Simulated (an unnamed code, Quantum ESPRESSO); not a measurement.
# Aluminum: heat capacity C_V against temperature, fitted and tested on a withheld row

System: Aluminum, 1 Al in the cell, space group Fm-3m. Cell as run: a = 2.811, b = 2.811, c = 2.811 Å, angles 60.0, 60.0, 60.0°, 1 atoms.

Method: DFT LDA, scalar-relativistic, plane waves, PseudoDojo norm-conserving pseudopotentials (Quantum ESPRESSO 7.5). Settings shared by all rows: cutoff 44 Ry, 16×16×16 k-mesh, Methfessel-Paxton occupations, smearing width 0.02 Ry, 4×4×4 q-mesh, acoustic sum rule “crystal”, DOS mesh 20×20×20. λ is 0.39 by Gaussian broadening on the dense mesh and 0.42 by the unnamed code's sums without a broadening; neither is converged in the meshes. These are harmonic frequencies at zero temperature: anharmonic shifts and linewidths and thermal expansion are left out. The cutoff lies under the value recommended for these files.

Harmonic thermodynamic functions per atom, summed over the density of states scaled to three modes an atom; melting is ignored.

Computed values, one withheld:

| temperature (K) | heat capacity C_V (J/mol-atom/K) |
| --- | --- |
| 0 | 0.00 |
| 50 | 3.24 |
| 100 | 12.13 |
| 200 | 20.27 |
| 300 | ? |
| 400 | 23.63 |
| 500 | 24.09 |
| 600 | 24.35 |
| 700 | 24.50 |
| 800 | 24.60 |
| 900 | 24.68 |
| 1000 | 24.73 |

Fit the rows given and predict the heat capacity C_V at temperature = 300 K.

**Law.** At high temperature the harmonic heat capacity approaches 3R as C_V = 3R (1 − Θ²/20T² + b/T⁴), a parabola in 1/T², with Θ the second-moment Debye temperature. Only rows above 0.85 × 3R are used. In symbols, C_V = c0 + c1 w + c2 w², w = 10⁴/T², with heat capacity C_V in J/mol-atom/K.

**Fit.** Least squares on 7 rows gives c0 = 24.947, c1 = -22.0845 and c2 = 16.277.

| temperature (K) | w | computed | fit | computed − fit |
| --- | --- | --- | --- | --- |
| 400 | 0.0625 | 23.63 | 23.630 | 0.000 |
| 500 | 0.04 | 24.09 | 24.090 | 0.000 |
| 600 | 0.027778 | 24.35 | 24.346 | 0.004 |
| 700 | 0.020408 | 24.50 | 24.503 | -0.003 |
| 800 | 0.015625 | 24.60 | 24.606 | -0.006 |
| 900 | 0.012346 | 24.68 | 24.677 | 0.003 |
| 1000 | 0.01 | 24.73 | 24.728 | 0.002 |

The intercept, 24.95, stands against 3R = 24.94 J/(mol K). From the linear term, Θ = √(−20 × 10⁴ c1 / c0) = 421 K.

**Prediction.** At temperature = 300 K, w = 0.11111, so the law predicts 22.694 J/mol-atom/K. The computed value is 22.68 J/mol-atom/K, 0.014 below the prediction (0.1 % of it). The row lies beyond the fitted rows, so this is an extrapolation. The miss is 4.3 times the rms residual of the fit, 0.003.

Wall times in the study that this comes from, which may hold more runs than are used here (LDA, Al, 1 atom, k-mesh 16×16×16, cutoff 44 Ry, q-mesh 4×4×4), on shared hosts:

| program | run | hardware | wall time |
| --- | --- | --- | --- |
| Quantum ESPRESSO's ph.x | phonons by linear response | 2 MPI ranks of Intel Xeon Platinum 8488C (Sapphire Rapids) | 8.7 min |
| Quantum ESPRESSO's matdyn.x | phonon density of states, Eliashberg function | 1 thread of Intel Xeon Platinum 8488C (Sapphire Rapids) | 16 s |

Each time is that of one step. Some steps read the files of earlier runs, which need not all be listed here.

[Hosts, paths, dates, database ids (printed as entryN), source tags and the programs' standing remarks are cut or masked in the printed files.]
